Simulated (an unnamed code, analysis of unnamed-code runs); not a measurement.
# Calculated records

### A hop of F in KPF6 (R-3), charge +1

The cell holds 63 atoms: 8 K, 8 P and 47 F. Cell: a = 9.665 Å, b = 9.665 Å, c = 9.665 Å, α = 98.2°, β = 98.2°, γ = 98.2°. It derives from KPF6 (space group R-3). Nearest the centre at fractional (0.759, 0.418, 0.573): F45 at 1.49 Å, F54 at 1.62 Å, F37 at 2.61 Å, K41 at 2.68 Å, P57 at 2.74 Å, P26 at 2.81 Å, F51 at 2.82 Å, F63 at 2.83 Å. The cell carries charge +1.

* method: plane-wave PAW DFT, PBEsol; relaxation of all atoms of a defect supercell at fixed charge in a uniform background (and 3 further levels or steps)
* program: the unnamed code and analysis of the unnamed code runs 0.2.0
* settings of one run: cutoff 420 eV, 1×1×1 k-mesh, hop length ideal 2.85315 Å
* cost: 6 runs, 41 min in all on 4 threads of Arm Neoverse V1, shared host (the runs of this entry)
* notes: The cell carries charge +1 in a uniform background. One k-point samples the zone, so gaps and level spacings can miss the band edges.
* barrier forward: 0.34 eV (in doubt, see below)
* barrier backward: 0.34 eV
* end less start: 0.00 eV
* hop length: 2.90 Å
* band iterations, as the log counts them: 22
* barrier from single points, PBEsol, denser k-mesh: 0.34 eV (in doubt, see below)

The top of the band lies 0.34 eV above the start and 0.34 eV above the end. In at least one step between neighbouring images a covalent bond changes partner or an atom goes far. The images sample such a step coarsely, so the top may lie higher.

[Hosts, paths, dates, database ids (printed as entryN), source tags and the programs' standing remarks are cut or masked in the printed files.]
